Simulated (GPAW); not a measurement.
# Li K ELNES/XANES of LiMoO2 (C2/m) from DFT, part 4 of 4

Aim: the near-edge shape at the Li K edge of LiMoO2 (C2/m), and what the core hole does to it.

GPAW 26.7.0; X-ray absorption from dipole matrix elements to empty bands, plane-wave PAW LDA.

So far. Step 7 (Spectrum with XCH, Li atom 8): Main maxima below 24 eV (height): 1.7 eV (1.60), 3.9 eV (3.81) and 7.8 eV (1.71).  Step 7 (Spectrum with XCH, Li atom 8): The total-energy difference is 58.20 eV. With the free-atom term of -3.34 eV for this edge, the photon energy is 54.86 eV.

**8. Cell without a hole, the energy reference**

Level of this step: plane-wave PAW DFT, LDA, self-consistent field (GPAW).

The cell and mesh change for the next run, so it gets a reference energy of its own.

File scf.py:

```python
import numpy as np
from ase import Atoms
from ase.parallel import parprint, paropen
from gpaw import GPAW, PW, FermiDirac, Mixer, MixerDif, setup_paths
from gpaw.test import gen
setup_paths.insert(0, '.')
gen('Li', name='nch1s', xcname='LDA', corehole=(1, 0, 0), write_xml=True)
from gpaw.mpi import world
world.barrier()

atoms = Atoms('Mo2O4Li2',
    cell=[[0, 3.111094, 0],
     [-0.775951, 0, 4.935877],
     [5.260868, -1.555547, 0]],
    scaled_positions=[[0.753023, 0.216542, 0.506046],
     [0.246977, 0.783458, 0.493954],
     [0.859403, 0.629079, 0.718806],
     [0.140597, 0.370921, 0.281194],
     [0.613829, 0.858595, 0.227658],
     [0.386171, 0.141405, 0.772342],
     [0, 0, 0],
     [0.5, 0.5, 0]],
    pbc=True)
atoms.calc = calc = GPAW(legacy_gpaw=True, mode=PW(500), xc='LDA', setups={6: 'nch1s'},
    kpts={'size': (5, 4, 5), 'gamma': True}, occupations=FermiDirac(0.1),
    charge=0, mixer=Mixer(0.1, 5, 50), maxiter=150,
    convergence={'density': 0.0001}, txt='scf.txt')
energy = atoms.get_potential_energy() + calc.get_reference_energy()
ef = calc.get_fermi_level()
out = dict(energy=energy, fermi=ef, forces=atoms.get_forces().tolist())
parprint(f'all-electron energy {energy:.4f} eV, Fermi level {ef:.4f} eV')
ev = np.array([[calc.get_eigenvalues(k, s) for k in range(len(calc.get_ibz_k_points()))] for s in range(calc.get_number_of_spins())])
out['homo'], out['lumo'], out['counts'] = ev[ev < ef].max(), ev[ev > ef].min(), sorted(set((ev < ef).sum((0, 2)).tolist()))
out['filled'] = (ev[:, 0] < ef).sum(1).tolist()
import json
with paropen('out.json', 'w') as f:
    json.dump(out, f)
```

Command:

```sh
> OMP_NUM_THREADS=1 mpirun -n 4 gpaw python scf.py
```

Numbers of over 12 decimals in the logs are rounded to 6 here.

The log of the run:

```text
Input parameters:
  convergence: {density: 0.0001}
  kpts: {gamma: True,
         size: (5, 4, 5)}
  maxiter: 150
  mixer: {backend: pulay,
          beta: 0.1,
          method: separate,
          nmaxold: 5,
          weight: 50}
  mode: {ecut: 500.0,
         name: pw}
  occupations: {fixmagmom: False,
                name: fermi-dirac,
                width: 0.1}
  setups: {6: nch1s}

Initialize ...

[...]
warnings.warn(
<dir> UserWarning: Using symmetrized grid: (30,27,30).

  warnings.warn('Using symmetrized grid: ({},{},{}).\n'.format(*N_c))
<dir> UserWarning: Using symmetrized grid: (30,27,30).

  warnings.warn('Using symmetrized grid: ({},{},{}).\n'.format(*N_c))
<dir> UserWarning: Using symmetrized grid: (30,27,30).

  warnings.warn('Using symmetrized grid: ({},{},{}).\n'.format(*N_c))
all-electron energy -228616.9616 eV, Fermi level 8.7064 eV
[key lines of the parts left out:]
Converged after 15 iterations.
Dipole moment: (-0.000000, 0.000000, 0.000000) |e|*Ang
Free energy:    -66.531680
Fermi level: 8.70645
```

Elapsed: 46 s, on 4 MPI ranks of Arm Neoverse N1, shared host; peak memory 0.24 GiB.

**9. Spectrum with XCH, Li atom 7**

A smaller cell brings the holes closer; here they are 3.1 Å apart.

Changed against the first core-hole run: supercell atoms from 32 to 8; the field's mesh follows (3×3×3 to 5×4×5).

File xas.py:

```python
import numpy as np
from ase import Atoms
from ase.parallel import parprint, paropen
from gpaw import GPAW, PW, FermiDirac, Mixer, MixerDif, setup_paths
from gpaw.test import gen
setup_paths.insert(0, '.')
gen('Li', name='fch1s', xcname='LDA', corehole=(1, 0, 1), write_xml=True)
from gpaw.mpi import world
world.barrier()

atoms = Atoms('Mo2O4Li2',
    cell=[[0, 3.111094, 0],
     [-0.775951, 0, 4.935877],
     [5.260868, -1.555547, 0]],
    scaled_positions=[[0.753023, 0.216542, 0.506046],
     [0.246977, 0.783458, 0.493954],
     [0.859403, 0.629079, 0.718806],
     [0.140597, 0.370921, 0.281194],
     [0.613829, 0.858595, 0.227658],
     [0.386171, 0.141405, 0.772342],
     [0, 0, 0],
     [0.5, 0.5, 0]],
    pbc=True)
atoms.calc = calc = GPAW(legacy_gpaw=True, mode=PW(500), xc='LDA', setups={6: 'fch1s'},
    kpts={'size': (5, 4, 5), 'gamma': True}, occupations=FermiDirac(0.1),
    charge=-1, mixer=Mixer(0.1, 5, 50), maxiter=150,
    convergence={'density': 0.0001}, txt='scf.txt')
energy = atoms.get_potential_energy() + calc.get_reference_energy()
ef = calc.get_fermi_level()
out = dict(energy=energy, fermi=ef, forces=atoms.get_forces().tolist())
parprint(f'all-electron energy {energy:.4f} eV, Fermi level {ef:.4f} eV')
ev = np.array([[calc.get_eigenvalues(k, s) for k in range(len(calc.get_ibz_k_points()))] for s in range(calc.get_number_of_spins())])
out['homo'], out['lumo'], out['counts'] = ev[ev < ef].max(), ev[ev > ef].min(), sorted(set((ev < ef).sum((0, 2)).tolist()))
out['filled'] = (ev[:, 0] < ef).sum(1).tolist()

from ase.units import Ha
from gpaw.xas import dipole_matrix_elements
nb = int(calc.get_number_of_electrons() / 2) + 61
top, nb = nb, nb + 8 + nb // 12
nscf = calc.fixed_density(kpts={'size': (7, 4, 7), 'gamma': True}, nbands=nb,
    convergence={'bands': top, 'eigenstates': 1e-5}, maxiter=60, txt='nscf.txt')
cell = atoms.cell.array
ops = [cell.T @ U.T @ np.linalg.inv(cell.T) for U in nscf.wfs.kd.symmetry.op_scc]
E = np.arange(-6, 34, 0.1)
fwhm = np.interp(E, [4, 25], [0.9, 3.5])
Y, X, zero, highest = 0, 0, 1e9, 1e9
for spin in range(nscf.get_number_of_spins()):
    wfs = nscf.wfs
    A = dipole_matrix_elements(wfs.setups[6])
    eps = np.zeros((wfs.kd.nibzkpts, nb))
    d = np.zeros((3, A.shape[1], wfs.kd.nibzkpts, nb), complex)
    for kpt in wfs.kpt_u:
        if kpt.s == spin and 6 in kpt.P_ani:
            eps[kpt.k] = kpt.eps_n * Ha
            d[:, :, kpt.k] = (kpt.weight * wfs.nspins / 2) ** 0.5 * np.inner(A, kpt.P_ani[6])
    world.sum(eps)
    world.sum(d)
    T = np.einsum('amkn,bmkn->abkn', d, d.conj()).real
    T = sum(np.einsum('ai,ijkn,bj->abkn', R, T, R) for R in ops) / len(ops)
    empty = eps > ef
    zero, highest = min(zero, eps[empty].min()), min(highest, eps[:, top - 1].min())
    lines = [(eps, T, empty)] if spin == 0 else lines + [(eps, T, empty)]
for eps, T, empty in lines:
    f = np.einsum('aakn->akn', T).reshape(3, -1)
    x = eps.ravel() - zero
    w = np.interp(x, E, fwhm) / 2.35482
    g = np.exp(-0.5 * ((E[:, None] - x) / w) ** 2) / (w * (2 * np.pi) ** 0.5)
    Y = Y + (f * empty.ravel()) @ g.T
    X = X + (f * ~empty.ravel()) @ g.T
out.update(E=E.round(2).tolist(), xas=Y.tolist(), xes=X.tolist(), zero=zero, valid=highest - zero, nk=len(eps), nb=nb)
for i in range(0, len(E), 10):
    parprint(f'{E[i]:7.2f}', *(f'{v:10.3e}' for v in Y[:, i]))
import json
with paropen('out.json', 'w') as f:
    json.dump(out, f)
```

Command:

```sh
> OMP_NUM_THREADS=1 mpirun -n 4 gpaw python xas.py
```

The log of the run:

```text
Input parameters:
  charge: -1
  convergence: {density: 0.0001}
  kpts: {gamma: True,
         size: (5, 4, 5)}
  maxiter: 150
  mixer: {backend: pulay,
          beta: 0.1,
          method: separate,
          nmaxold: 5,
          weight: 50}
  mode: {ecut: 500.0,
         name: pw}
  occupations: {fixmagmom: False,
                name: fermi-dirac,
                width: 0.1}
  setups: {6: fch1s}

Initialize ...

[...]
warnings.warn('Using symmetrized grid: ({},{},{}).\n'.format(*N_c))
<dir> UserWarning: Using symmetrized grid: (30,27,30).

  warnings.warn('Using symmetrized grid: ({},{},{}).\n'.format(*N_c))
<dir> UserWarning: Using symmetrized grid: (30,27,30).

  warnings.warn('Using symmetrized grid: ({},{},{}).\n'.format(*N_c))
all-electron energy -228558.4965 eV, Fermi level 10.1057 eV
[...]
32.00  9.400e-04  1.215e-03  1.183e-03
  33.00  9.223e-04  1.223e-03  1.216e-03
[key lines of the parts left out:]
Converged after 17 iterations.
Dipole moment: (-0.000000, 0.000000, -0.000000) |e|*Ang
Free energy:    -75.465250
Fermi level: 10.10574
```

The job ended after 2.9 min (4 MPI ranks; peak memory 0.36 GiB; 12 min of CPU time).

These settings depart from the first run's and aren't meant as converged.

The scaled spectrum changes by 18 % r.m.s. The highest intensity below 16 eV goes from 4.4 eV (3.77) to 4.6 eV (3.92).

```csv
E (eV),first run,this run
-2.0,0.00,0.00
-0.5,0.00,0.03
1.0,0.57,1.08
2.5,0.89,0.79
4.0,3.09,3.13
5.5,2.73,2.97
7.0,1.83,1.59
8.5,1.35,0.80
10.0,0.75,0.70
11.5,0.48,0.43
13.0,0.32,0.34
14.5,0.27,0.28
16.0,0.27,0.31
17.5,0.34,0.37
19.0,0.43,0.48
20.5,0.51,0.54
22.0,0.57,0.53
23.5,0.52,0.47
25.0,0.44,0.42
26.5,0.40,0.40
28.0,0.38,0.38
29.5,0.37,0.36
31.0,0.37,0.35
```

**10. What the core hole does**

Both curves are counted from their own zero, so only the shift of weight within the empty states shows.

| E (eV) | no hole | XCH |
| --- | --- | --- |
| -2.0 | 0.00 | 0.00 |
| -1.0 | 0.00 | 0.00 |
| 0.0 | 0.01 | 0.05 |
| 1.0 | 0.06 | 0.57 |
| 2.0 | 0.27 | 1.54 |
| 3.0 | 0.22 | 0.55 |
| 4.0 | 0.11 | 3.09 |
| 5.0 | 0.33 | 3.17 |
| 6.0 | 0.57 | 2.26 |
| 7.0 | 0.78 | 1.83 |
| 8.0 | 0.94 | 1.55 |
| 9.0 | 1.37 | 1.14 |
| 10.0 | 2.31 | 0.75 |
| 11.0 | 2.83 | 0.55 |
| 12.0 | 2.69 | 0.42 |
| 13.0 | 2.26 | 0.32 |
| 14.0 | 1.62 | 0.27 |
| 15.0 | 1.02 | 0.27 |
| 16.0 | 0.69 | 0.27 |
| 17.0 | 0.54 | 0.31 |
| 18.0 | 0.51 | 0.37 |
| 19.0 | 0.51 | 0.43 |
| 20.0 | 0.54 | 0.48 |
| 21.0 | 0.58 | 0.54 |
| 22.0 | 0.64 | 0.57 |
| 23.0 | 0.69 | 0.55 |
| 24.0 | 0.69 | 0.49 |
| 25.0 | 0.65 | 0.44 |
| 26.0 | 0.60 | 0.41 |
| 27.0 | 0.57 | 0.39 |
| 28.0 | 0.53 | 0.38 |
| 29.0 | 0.50 | 0.38 |
| 30.0 | 0.46 | 0.37 |
| 31.0 | 0.43 | 0.37 |
| 32.0 | 0.39 | 0.38 |

With each curve scaled to its own mean, the area from −2 to 6 eV with the hole is 10.2 against 1.3, and the centre of weight from −1 to 20 eV moves by -4.4 eV: the hole pulls the absorber's empty states down.

**11. Site by site**

```csv
atom,surroundings,onset shift (eV),energy of the highest intensity below 16 eV
7,"4 O at 2.15 Å and 2 O at 2.18 Å (octahedral, site symmetry 2/m)",+0.00,4.4
8,"2 O at 1.99 Å and 4 O at 2.31 Å (distorted octahedral, site symmetry 2/m)",+0.05,3.9
```

On one energy scale, from the first site's zero:

```
E (eV)  atom 7  atom 8
  -2.0    0.00    0.00
  -1.0    0.00    0.00
   0.0    0.05    0.05
   1.0    0.57    0.77
   2.0    1.54    1.53
   3.0    0.55    1.02
   4.0    3.09    3.79
   5.0    3.17    1.74
   6.0    2.26    1.59
   7.0    1.83    1.57
   8.0    1.55    1.70
   9.0    1.14    1.33
  10.0    0.75    1.20
  11.0    0.55    0.86
  12.0    0.42    0.49
  13.0    0.32    0.32
  14.0    0.27    0.27
  15.0    0.27    0.26
  16.0    0.27    0.26
  17.0    0.31    0.30
  18.0    0.37    0.33
  19.0    0.43    0.37
  20.0    0.48    0.41
  21.0    0.54    0.45
  22.0    0.57    0.50
  23.0    0.55    0.55
  24.0    0.49    0.60
  25.0    0.44    0.62
  26.0    0.41    0.59
  27.0    0.39    0.54
  28.0    0.38    0.47
  29.0    0.38    0.43
  30.0    0.37    0.39
  31.0    0.37    0.36
  32.0    0.38    0.33
```

**12. Outcome**

* absorber and edge: Li K, atom 7 of the ground-state input (counted from 1)
* surroundings: 4 O at 2.15 Å and 2 O at 2.18 Å (octahedral, site symmetry 2/m)
* highest intensity below 16 eV: 4.4 eV above the zero, height 3.77
* photon energy of the zero, with the added terms: 54.8 eV (raw 58.1 eV; LDA puts this hole about 1 eV below PBE, itself good to a few eV)

In words: The Li K edge of atom 7, with 4 O at 2.15 Å and 2 O at 2.18 Å (octahedral, site symmetry 2/m), has its highest intensity of the first 16 eV at 4.4 eV above the zero, near 59 eV in photon energy (LDA puts this hole about 1 eV below PBE, itself good to a few eV), 3.8 times the mean level of the first 20 eV (Gaussian full width 0.9 eV up to 4 eV, rising linearly to 3.5 eV at 25 eV). The Li K spectra of the 2 sites differ in shape by up to 26 % r.m.s. after the best shift, and their zeros spread over 0.05 eV. With each curve scaled to its own mean, the area from −2 to 6 eV with the hole is 10.2 against 1.3, and the centre of weight from −1 to 20 eV moves by -4.4 eV: the hole pulls the absorber's empty states down. A cell with holes 3.1 Å apart changes the curve by 18 % r.m.s. (17 % after the best shift). At the Li K edge of atom 7 polarisation matters most near 4.3 eV, where the curves differ by 1.8 on this scale. 1 further run of this session is left out of this account as redundant. The unit cell's mesh shows no gap over 0.35 eV. That is right for a metallic compound; for a small-gap or correlated insulator it would be the fault of the functional or of the assumed magnetic order, and the hole would be screened too well. The mesh is coarse (0.33 Å⁻¹ between points), so small maxima may be mesh ripples. The structure is a computed Materials Project entry and may be a hypothetical form.

[Banner, clock and machine lines of the logs are left out without a mark of their own.]

[Logs are printed without paths, hosts, clocks, repeated set-up lines and the standing remarks that a program may print on its own settings, such as how far it seeks lower states.]

[Hosts, paths, dates, database ids (printed as entryN), source tags and the programs' standing remarks are cut or masked in the printed files.]

[Lists of maxima count a maximum above −3 eV only where it reaches 4 % of the highest in the window and stands out from its surroundings by 2 % of it (1.5 % where it reaches 55 %); shoulders and weaker maxima are passed over, and of the rest the first, up to two pre-edge ones and the few strongest are named.]
